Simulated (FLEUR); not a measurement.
# CeSb: cost and accuracy of the functional, part 2 of 3

Two starts of CeSb are run at each set of the functional. What moves?

FLEUR MaX-R8.1; several functionals, all with U = 6 eV on Ce f; all-electron FLAPW, Dirac cores, scalar-relativistic bands.

So far, largest spin moment in the muffin-tin sphere (μB): step 2 (rung 1 (LDA (VWN)), start ferro +, LDA LAPW, FLEUR) 1.00; step 3 (rung 1 (LDA (VWN)), start antiferro q=(0,1/2,1/2) +-, LDA LAPW, FLEUR) 1.01; step 4 (rung 2 (PBE), start ferro +, PBE LAPW, FLEUR) 1.00; step 5 (rung 2 (PBE), start antiferro q=(0,1/2,1/2) +-, PBE LAPW, FLEUR) 1.01.

The database entry behind the starting cell differs from later determinations by our own check (about 0.3 % short), so it need not match the best structure at ambient conditions.

### 6. Set 3 (PBEsol), start ferro +

The k list default-1 (kpts.xml, not shown) is a Γ-centred 8×8×8 mesh.

The input, inp.xml:

```
<?xml version="1.0" encoding="UTF-8" standalone="no"?>
<fleurInput fleurInputVersion="0.39">
   <comment>
      CeSb
   </comment>
   <calculationSetup>
      <cutoffs Kmax="3.6" Gmax="10.8" GmaxXC="10.8" numbands="0"/>
      <scfLoop itmax="130" minDistance="0.0001" maxIterBroyd="15" imix="Anderson" alpha="0.05" precondParam="0.0" spinf="2.0" sdNocoIR="T"/>
      <coreElectrons ctail="T" frcor="F" kcrel="0" coretail_lmax="0"/>
      <xcFunctional name="PBEs" relativisticCorrections="F"/>
      <magnetism jspins="2"/>
      <soc l_soc="F" theta="0.0" phi="0.0" spav="F"/>
      <expertModes spex="0" secvar="F"/>
      <geometryOptimization l_f="F" forcealpha="1.0" forcemix="BFGS" epsdisp="0.00001" epsforce="0.00001"/>
      <ldaU l_linMix="F" mixParam="0.05" spinf="1.0"/>
   </calculationSetup>
   <cell>
      <bzIntegration valenceElectrons="27.0" mode="hist" fermiSmearingEnergy="0.00293995">
         <kPointListSelection listName="default-1"/>
         <xi:include xmlns:xi="http://www.w3.org/2001/XInclude" href="kpts.xml"> </xi:include>
      </bzIntegration>
      <xi:include xmlns:xi="http://www.w3.org/2001/XInclude" href="sym.xml"> </xi:include>
      <bulkLattice scale="1.0">
         <bravaisMatrix>
            <row-1>    0.0000000000000000     6.0461787356576995     6.0461787356576995</row-1>
            <row-2>    6.0461787356576995     0.0000000000000000     6.0461787356576995</row-2>
            <row-3>    6.0461787356576995     6.0461787356576995     0.0000000000000000</row-3>
         </bravaisMatrix>
      </bulkLattice>
   </cell>
   <atomSpecies>
      <species name="Cerium (Ce1.000" element="Ce" atomicNumber="58">
         <mtSphere radius="2.8" gridPoints="925" logIncrement="0.014"/>
         <atomicCutoffs lmax="10" lnonsphr="8"/>
         <electronConfig flipSpins="F">
            <coreConfig>(1s1/2) (2s1/2) (2p1/2) (2p3/2) (3s1/2) (3p1/2) (3p3/2) (4s1/2) (3d3/2) (3d5/2) (4p1/2) (4p3/2) (4d3/2) (4d5/2)</coreConfig>
            <valenceConfig>(5s1/2) (5p1/2) (5p3/2) (6s1/2) (5d3/2) (5d5/2) (4f5/2) (4f7/2)</valenceConfig>
            <stateOccupation state="(5d3/2)" spinUp="0.2" spinDown="0.2"/>
            <stateOccupation state="(5d5/2)" spinUp="0.3" spinDown="0.3"/>
            <stateOccupation state="(4f5/2)" spinUp="0.4285714285714" spinDown="0.0"/>
            <stateOccupation state="(4f7/2)" spinUp="0.5714285714286" spinDown="0.0"/>
         </electronConfig>
         <energyParameters s="6" p="6" d="5" f="4"/>
         <ldaU l="3" U="6.0" J="0.0" l_amf="F"/>
         <lo type="SCLO" l="0" n="5" eDeriv="0"/>
         <lo type="SCLO" l="1" n="5" eDeriv="0"/>
      </species>
      <species name="Antimony (Sb)" element="Sb" atomicNumber="51">
         <mtSphere radius="2.8" gridPoints="925" logIncrement="0.014"/>
         <atomicCutoffs lmax="10" lnonsphr="8"/>
         <electronConfig flipSpins="F">
            <coreConfig>(1s1/2) (2s1/2) (2p1/2) (2p3/2) (3s1/2) (3p1/2) (3p3/2) (4s1/2) (3d3/2) (3d5/2) (4p1/2) (4p3/2)</coreConfig>
            <valenceConfig>(5s1/2) (4d3/2) (4d5/2) (5p1/2) (5p3/2)</valenceConfig>
            <stateOccupation state="(5p1/2)" spinUp="0.500000" spinDown="0.500000"/>
            <stateOccupation state="(5p3/2)" spinUp="1.000000" spinDown="1.000000"/>
         </electronConfig>
         <energyParameters s="5" p="5" d="5" f="4"/>
         <lo type="SCLO" l="2" n="4" eDeriv="0"/>
      </species>
   </atomSpecies>
   <atomGroups>
      <atomGroup species="Cerium (Ce1.000">
         <relPos label="                   1">.0000000000 .0000000000 .0000000000</relPos>
         <force calculate="T" relaxXYZ="TTT"/>
      </atomGroup>
      <atomGroup species="Antimony (Sb)">
         <relPos label="                   2">1.000/2.000 1.000/2.000 1.000/2.000</relPos>
         <force calculate="T" relaxXYZ="TTT"/>
      </atomGroup>
   </atomGroups>
   <output dos="F" band="F" slice="F">
      <bandDOS minEnergy="-.5*Htr" maxEnergy="0.5*Htr" sigma="0.015" storeEVData="T"/>
      <plotting iplot="0" polar="F">
         <plot TwoD="T" vec1="  1.0  0.0  0.0" vec2="  0.0  1.0  0.0" vec3="  0.0  0.0  1.0" zero="  0.0  0.0  0.0" file="plot"/>
      </plotting>
      <moessbauerParams electricFieldGradient="F" isomerShift="F" coreHyperfine="F" valenceHyperfine="F"/>
   </output>
</fleurInput>
```

The input, crystal.txt:

```
CeSb
&input film=F cartesian=F /
0.00000000000  3.19950000000  3.19950000000
3.19950000000  0.00000000000  3.19950000000
3.19950000000  3.19950000000  0.00000000000
1.8897261246
1.0 1.0 1.0

2
58 0.00000000000  0.00000000000  0.00000000000 : 1.000
51 0.50000000000  0.50000000000  0.50000000000

&kpt div1=8 div2=8 div3=8 gamma=T /
```

On the command line:

```
> OMP_NUM_THREADS=1 inpgen -f crystal.txt > inpgen.log  # inp.xml is then edited as shown
> OMP_NUM_THREADS=1 mpirun -n 4 fleur_MPI > fleur.log
```

Wall time 16 s (4 MPI ranks of Intel Xeon Platinum 8559C (Emerald Rapids), shared host); peak memory 0.26 GiB; 63 s of CPU time.

This step gave:

```
free energy                                                       : -417502.0679 eV
program's band gap on this mesh (in a metal only a level spacing) : 0.07429 eV
magnetization                                                     : 1.010 μB
final state                                                       : ferromagnetic
largest moment                                                    : 1.001 μB
```

The largest moment is that of set 2, at 1.0 times its CPU time.

### 7. Set 3 (PBEsol), start antiferro q=(0,1/2,1/2) +-

The k list default-1 (kpts.xml, not shown) is a Γ-centred 8×4×8 mesh.

inp.xml, as its differences from that of step 6:

```diff
@@ -17,3 +17,3 @@
    <cell>
-      <bzIntegration valenceElectrons="27.0" mode="hist" fermiSmearingEnergy="0.00293995">
+      <bzIntegration valenceElectrons="54.0" mode="hist" fermiSmearingEnergy="0.00293995">
          <kPointListSelection listName="default-1"/>
@@ -25,4 +25,4 @@
             <row-1>    0.0000000000000000     6.0461787356576995     6.0461787356576995</row-1>
-            <row-2>    6.0461787356576995     0.0000000000000000     6.0461787356576995</row-2>
-            <row-3>    6.0461787356576995     6.0461787356576995     0.0000000000000000</row-3>
+            <row-2>   12.0923574713153990     0.0000000000000000    12.0923574713153990</row-2>
+            <row-3>   12.0923574713153990     6.0461787356576995     6.0461787356576995</row-3>
          </bravaisMatrix>
@@ -41,2 +41,18 @@
             <stateOccupation state="(4f7/2)" spinUp="0.5714285714286" spinDown="0.0"/>
+         </electronConfig>
+         <energyParameters s="6" p="6" d="5" f="4"/>
+         <ldaU l="3" U="6.0" J="0.0" l_amf="F"/>
+         <lo type="SCLO" l="0" n="5" eDeriv="0"/>
+         <lo type="SCLO" l="1" n="5" eDeriv="0"/>
+      </species>
+      <species name="Cerium (Ce-1.000" element="Ce" atomicNumber="58">
+         <mtSphere radius="2.8" gridPoints="925" logIncrement="0.014"/>
+         <atomicCutoffs lmax="10" lnonsphr="8"/>
+         <electronConfig flipSpins="F">
+            <coreConfig>(1s1/2) (2s1/2) (2p1/2) (2p3/2) (3s1/2) (3p1/2) (3p3/2) (4s1/2) (3d3/2) (3d5/2) (4p1/2) (4p3/2) (4d3/2) (4d5/2)</coreConfig>
+            <valenceConfig>(5s1/2) (5p1/2) (5p3/2) (6s1/2) (5d3/2) (5d5/2) (4f5/2) (4f7/2)</valenceConfig>
+            <stateOccupation state="(5d3/2)" spinUp="0.2" spinDown="0.2"/>
+            <stateOccupation state="(5d5/2)" spinUp="0.3" spinDown="0.3"/>
+            <stateOccupation state="(4f5/2)" spinUp="0.0" spinDown="0.4285714285714"/>
+            <stateOccupation state="(4f7/2)" spinUp="0.0" spinDown="0.5714285714286"/>
          </electronConfig>
@@ -65,4 +81,12 @@
       </atomGroup>
+      <atomGroup species="Cerium (Ce-1.000">
+         <relPos label="                   2">.0000000000 1.000/2.000 .0000000000</relPos>
+         <force calculate="T" relaxXYZ="TTT"/>
+      </atomGroup>
       <atomGroup species="Antimony (Sb)">
-         <relPos label="                   2">1.000/2.000 1.000/2.000 1.000/2.000</relPos>
+         <relPos label="                   3">1.000/2.000 .0000000000 1.000/2.000</relPos>
+         <force calculate="T" relaxXYZ="TTT"/>
+      </atomGroup>
+      <atomGroup species="Antimony (Sb)">
+         <relPos label="                   4">1.000/2.000 1.000/2.000 1.000/2.000</relPos>
          <force calculate="T" relaxXYZ="TTT"/>
```

The input, crystal.txt:

```
CeSb
&input film=F cartesian=F /
0.00000000000  3.19950000000  3.19950000000
6.39900000000  0.00000000000  6.39900000000
6.39900000000  3.19950000000  3.19950000000
1.8897261246
1.0 1.0 1.0

4
58 0.00000000000  0.00000000000  0.00000000000 : 1.000
58 0.00000000000  0.50000000000  0.00000000000 : -1.000
51 0.50000000000  0.00000000000  0.50000000000
51 0.50000000000  0.50000000000  0.50000000000

&kpt div1=8 div2=4 div3=8 gamma=T /
```

Run time: 2.3 min. Hardware: 4 MPI ranks; peak memory 0.58 GiB.

This step gave:

```yaml
free_energy: -835004.1376 eV
program_s_band_gap_on_this_mesh_in_a_metal_only_a_level_spacing: 7.19e-6 eV
magnetization: 0 μB
final_state: antiferromagnetic
largest_moment: 1.011 μB
```

This start lies -0.9 meV a seeded atom from the first, a change of +0.0 meV since set 2; its largest moment is 1.01 μB.

### 8. Set 4 (revPBE), start ferro +

The k list default-1 (kpts.xml, not shown) is a Γ-centred 8×8×8 mesh.

inp.xml, as its differences from that of step 7:

```diff
@@ -9,3 +9,3 @@
       <coreElectrons ctail="T" frcor="F" kcrel="0" coretail_lmax="0"/>
-      <xcFunctional name="PBEs" relativisticCorrections="F"/>
+      <xcFunctional name="rpbe" relativisticCorrections="F"/>
       <magnetism jspins="2"/>
@@ -17,3 +17,3 @@
    <cell>
-      <bzIntegration valenceElectrons="54.0" mode="hist" fermiSmearingEnergy="0.00293995">
+      <bzIntegration valenceElectrons="27.0" mode="hist" fermiSmearingEnergy="0.00293995">
          <kPointListSelection listName="default-1"/>
@@ -25,4 +25,4 @@
             <row-1>    0.0000000000000000     6.0461787356576995     6.0461787356576995</row-1>
-            <row-2>   12.0923574713153990     0.0000000000000000    12.0923574713153990</row-2>
-            <row-3>   12.0923574713153990     6.0461787356576995     6.0461787356576995</row-3>
+            <row-2>    6.0461787356576995     0.0000000000000000     6.0461787356576995</row-2>
+            <row-3>    6.0461787356576995     6.0461787356576995     0.0000000000000000</row-3>
          </bravaisMatrix>
@@ -41,18 +41,2 @@
             <stateOccupation state="(4f7/2)" spinUp="0.5714285714286" spinDown="0.0"/>
-         </electronConfig>
-         <energyParameters s="6" p="6" d="5" f="4"/>
-         <ldaU l="3" U="6.0" J="0.0" l_amf="F"/>
-         <lo type="SCLO" l="0" n="5" eDeriv="0"/>
-         <lo type="SCLO" l="1" n="5" eDeriv="0"/>
-      </species>
-      <species name="Cerium (Ce-1.000" element="Ce" atomicNumber="58">
-         <mtSphere radius="2.8" gridPoints="925" logIncrement="0.014"/>
-         <atomicCutoffs lmax="10" lnonsphr="8"/>
-         <electronConfig flipSpins="F">
-            <coreConfig>(1s1/2) (2s1/2) (2p1/2) (2p3/2) (3s1/2) (3p1/2) (3p3/2) (4s1/2) (3d3/2) (3d5/2) (4p1/2) (4p3/2) (4d3/2) (4d5/2)</coreConfig>
-            <valenceConfig>(5s1/2) (5p1/2) (5p3/2) (6s1/2) (5d3/2) (5d5/2) (4f5/2) (4f7/2)</valenceConfig>
-            <stateOccupation state="(5d3/2)" spinUp="0.2" spinDown="0.2"/>
-            <stateOccupation state="(5d5/2)" spinUp="0.3" spinDown="0.3"/>
-            <stateOccupation state="(4f5/2)" spinUp="0.0" spinDown="0.4285714285714"/>
-            <stateOccupation state="(4f7/2)" spinUp="0.0" spinDown="0.5714285714286"/>
          </electronConfig>
@@ -81,12 +65,4 @@
       </atomGroup>
-      <atomGroup species="Cerium (Ce-1.000">
-         <relPos label="                   2">.0000000000 1.000/2.000 .0000000000</relPos>
-         <force calculate="T" relaxXYZ="TTT"/>
-      </atomGroup>
       <atomGroup species="Antimony (Sb)">
-         <relPos label="                   3">1.000/2.000 .0000000000 1.000/2.000</relPos>
-         <force calculate="T" relaxXYZ="TTT"/>
-      </atomGroup>
-      <atomGroup species="Antimony (Sb)">
-         <relPos label="                   4">1.000/2.000 1.000/2.000 1.000/2.000</relPos>
+         <relPos label="                   2">1.000/2.000 1.000/2.000 1.000/2.000</relPos>
          <force calculate="T" relaxXYZ="TTT"/>
```

The input, crystal.txt:

```
CeSb
&input film=F cartesian=F /
0.00000000000  3.19950000000  3.19950000000
3.19950000000  0.00000000000  3.19950000000
3.19950000000  3.19950000000  0.00000000000
1.8897261246
1.0 1.0 1.0

2
58 0.00000000000  0.00000000000  0.00000000000 : 1.000
51 0.50000000000  0.50000000000  0.50000000000

&kpt div1=8 div2=8 div3=8 gamma=T /
```

Wall time 16 s (4 MPI ranks); peak memory 0.27 GiB.

Read from the output:

| Property | Result |
| --- | --- |
| free energy | -417682.8124 eV |
| program's band gap on this mesh (in a metal only a level spacing) | 0.07637 eV |
| magnetization | 1.010 μB |
| final state | ferromagnetic |
| largest moment | 1.001 μB |

The largest moment is that of set 3, at 0.99 times its CPU time.

### 9. Set 4 (revPBE), start antiferro q=(0,1/2,1/2) +-

The k list default-1 (kpts.xml, not shown) is a Γ-centred 8×4×8 mesh.

inp.xml, as its differences from that of step 8:

```diff
@@ -17,3 +17,3 @@
    <cell>
-      <bzIntegration valenceElectrons="27.0" mode="hist" fermiSmearingEnergy="0.00293995">
+      <bzIntegration valenceElectrons="54.0" mode="hist" fermiSmearingEnergy="0.00293995">
          <kPointListSelection listName="default-1"/>
@@ -25,4 +25,4 @@
             <row-1>    0.0000000000000000     6.0461787356576995     6.0461787356576995</row-1>
-            <row-2>    6.0461787356576995     0.0000000000000000     6.0461787356576995</row-2>
-            <row-3>    6.0461787356576995     6.0461787356576995     0.0000000000000000</row-3>
+            <row-2>   12.0923574713153990     0.0000000000000000    12.0923574713153990</row-2>
+            <row-3>   12.0923574713153990     6.0461787356576995     6.0461787356576995</row-3>
          </bravaisMatrix>
@@ -41,2 +41,18 @@
             <stateOccupation state="(4f7/2)" spinUp="0.5714285714286" spinDown="0.0"/>
+         </electronConfig>
+         <energyParameters s="6" p="6" d="5" f="4"/>
+         <ldaU l="3" U="6.0" J="0.0" l_amf="F"/>
+         <lo type="SCLO" l="0" n="5" eDeriv="0"/>
+         <lo type="SCLO" l="1" n="5" eDeriv="0"/>
+      </species>
+      <species name="Cerium (Ce-1.000" element="Ce" atomicNumber="58">
+         <mtSphere radius="2.8" gridPoints="925" logIncrement="0.014"/>
+         <atomicCutoffs lmax="10" lnonsphr="8"/>
+         <electronConfig flipSpins="F">
+            <coreConfig>(1s1/2) (2s1/2) (2p1/2) (2p3/2) (3s1/2) (3p1/2) (3p3/2) (4s1/2) (3d3/2) (3d5/2) (4p1/2) (4p3/2) (4d3/2) (4d5/2)</coreConfig>
+            <valenceConfig>(5s1/2) (5p1/2) (5p3/2) (6s1/2) (5d3/2) (5d5/2) (4f5/2) (4f7/2)</valenceConfig>
+            <stateOccupation state="(5d3/2)" spinUp="0.2" spinDown="0.2"/>
+            <stateOccupation state="(5d5/2)" spinUp="0.3" spinDown="0.3"/>
+            <stateOccupation state="(4f5/2)" spinUp="0.0" spinDown="0.4285714285714"/>
+            <stateOccupation state="(4f7/2)" spinUp="0.0" spinDown="0.5714285714286"/>
          </electronConfig>
@@ -65,4 +81,12 @@
       </atomGroup>
+      <atomGroup species="Cerium (Ce-1.000">
+         <relPos label="                   2">.0000000000 1.000/2.000 .0000000000</relPos>
+         <force calculate="T" relaxXYZ="TTT"/>
+      </atomGroup>
       <atomGroup species="Antimony (Sb)">
-         <relPos label="                   2">1.000/2.000 1.000/2.000 1.000/2.000</relPos>
+         <relPos label="                   3">1.000/2.000 .0000000000 1.000/2.000</relPos>
+         <force calculate="T" relaxXYZ="TTT"/>
+      </atomGroup>
+      <atomGroup species="Antimony (Sb)">
+         <relPos label="                   4">1.000/2.000 1.000/2.000 1.000/2.000</relPos>
          <force calculate="T" relaxXYZ="TTT"/>
```

The input, crystal.txt:

```
CeSb
&input film=F cartesian=F /
0.00000000000  3.19950000000  3.19950000000
6.39900000000  0.00000000000  6.39900000000
6.39900000000  3.19950000000  3.19950000000
1.8897261246
1.0 1.0 1.0

4
58 0.00000000000  0.00000000000  0.00000000000 : 1.000
58 0.00000000000  0.50000000000  0.00000000000 : -1.000
51 0.50000000000  0.00000000000  0.50000000000
51 0.50000000000  0.50000000000  0.50000000000

&kpt div1=8 div2=4 div3=8 gamma=T /
```

Run time: 2.3 min. Hardware: 4 MPI ranks; peak memory 0.57 GiB; 9 min of CPU time.

Numbers from this step:

| Quantity | Value |
| --- | --- |
| free energy | -835365.6267 eV |
| program's band gap on this mesh (in a metal only a level spacing) | 1.41e-5 eV |
| magnetization | 0 μB |
| final state | antiferromagnetic |
| largest moment | 1.012 μB |

This start lies -0.9 meV a seeded atom from the first, a change of -0.0 meV since set 3; its largest moment is 1.01 μB.

### 10. Set 5 (Wu-Cohen GGA), start ferro +

The k list default-1 (kpts.xml, not shown) is a Γ-centred 8×8×8 mesh.

inp.xml, as its differences from that of step 9:

```diff
@@ -9,3 +9,3 @@
       <coreElectrons ctail="T" frcor="F" kcrel="0" coretail_lmax="0"/>
-      <xcFunctional name="rpbe" relativisticCorrections="F"/>
+      <xcFunctional name="wc" relativisticCorrections="F"/>
       <magnetism jspins="2"/>
@@ -17,3 +17,3 @@
    <cell>
-      <bzIntegration valenceElectrons="54.0" mode="hist" fermiSmearingEnergy="0.00293995">
+      <bzIntegration valenceElectrons="27.0" mode="hist" fermiSmearingEnergy="0.00293995">
          <kPointListSelection listName="default-1"/>
@@ -25,4 +25,4 @@
             <row-1>    0.0000000000000000     6.0461787356576995     6.0461787356576995</row-1>
-            <row-2>   12.0923574713153990     0.0000000000000000    12.0923574713153990</row-2>
-            <row-3>   12.0923574713153990     6.0461787356576995     6.0461787356576995</row-3>
+            <row-2>    6.0461787356576995     0.0000000000000000     6.0461787356576995</row-2>
+            <row-3>    6.0461787356576995     6.0461787356576995     0.0000000000000000</row-3>
          </bravaisMatrix>
@@ -41,18 +41,2 @@
             <stateOccupation state="(4f7/2)" spinUp="0.5714285714286" spinDown="0.0"/>
-         </electronConfig>
-         <energyParameters s="6" p="6" d="5" f="4"/>
-         <ldaU l="3" U="6.0" J="0.0" l_amf="F"/>
-         <lo type="SCLO" l="0" n="5" eDeriv="0"/>
-         <lo type="SCLO" l="1" n="5" eDeriv="0"/>
-      </species>
-      <species name="Cerium (Ce-1.000" element="Ce" atomicNumber="58">
-         <mtSphere radius="2.8" gridPoints="925" logIncrement="0.014"/>
-         <atomicCutoffs lmax="10" lnonsphr="8"/>
-         <electronConfig flipSpins="F">
-            <coreConfig>(1s1/2) (2s1/2) (2p1/2) (2p3/2) (3s1/2) (3p1/2) (3p3/2) (4s1/2) (3d3/2) (3d5/2) (4p1/2) (4p3/2) (4d3/2) (4d5/2)</coreConfig>
-            <valenceConfig>(5s1/2) (5p1/2) (5p3/2) (6s1/2) (5d3/2) (5d5/2) (4f5/2) (4f7/2)</valenceConfig>
-            <stateOccupation state="(5d3/2)" spinUp="0.2" spinDown="0.2"/>
-            <stateOccupation state="(5d5/2)" spinUp="0.3" spinDown="0.3"/>
-            <stateOccupation state="(4f5/2)" spinUp="0.0" spinDown="0.4285714285714"/>
-            <stateOccupation state="(4f7/2)" spinUp="0.0" spinDown="0.5714285714286"/>
          </electronConfig>
@@ -81,12 +65,4 @@
       </atomGroup>
-      <atomGroup species="Cerium (Ce-1.000">
-         <relPos label="                   2">.0000000000 1.000/2.000 .0000000000</relPos>
-         <force calculate="T" relaxXYZ="TTT"/>
-      </atomGroup>
       <atomGroup species="Antimony (Sb)">
-         <relPos label="                   3">1.000/2.000 .0000000000 1.000/2.000</relPos>
-         <force calculate="T" relaxXYZ="TTT"/>
-      </atomGroup>
-      <atomGroup species="Antimony (Sb)">
-         <relPos label="                   4">1.000/2.000 1.000/2.000 1.000/2.000</relPos>
+         <relPos label="                   2">1.000/2.000 1.000/2.000 1.000/2.000</relPos>
          <force calculate="T" relaxXYZ="TTT"/>
```

The input, crystal.txt:

```
CeSb
&input film=F cartesian=F /
0.00000000000  3.19950000000  3.19950000000
3.19950000000  0.00000000000  3.19950000000
3.19950000000  3.19950000000  0.00000000000
1.8897261246
1.0 1.0 1.0

2
58 0.00000000000  0.00000000000  0.00000000000 : 1.000
51 0.50000000000  0.50000000000  0.50000000000

&kpt div1=8 div2=8 div3=8 gamma=T /
```

Wall time 17 s (4 MPI ranks); peak memory 0.26 GiB; 65 s of CPU time.

This step gave:

```yaml
free_energy: -417626.1191 eV
program_s_band_gap_on_this_mesh_in_a_metal_only_a_level_spacing: 0.07626 eV
magnetization: 1.010 μB
final_state: ferromagnetic
largest_moment: 1.001 μB
```

The largest moment is that of set 4, at 1.0 times its CPU time.

[end of part 2 of 3]

[Logs and program files are shortened in this print: banners, set-up blocks, solver, clock and traceback lines can be left out without a mark of their own.]

[Logs are printed without paths, hosts, clocks, repeated set-up lines and the standing remarks that a program may print on its own settings, such as how far it seeks lower states.]

[Hosts, paths, dates, database ids (printed as entryN), source tags and the programs' standing remarks are cut or masked in the printed files.]

[Where a cell is said to come from a database of computed structures, the database is the Materials Project.]
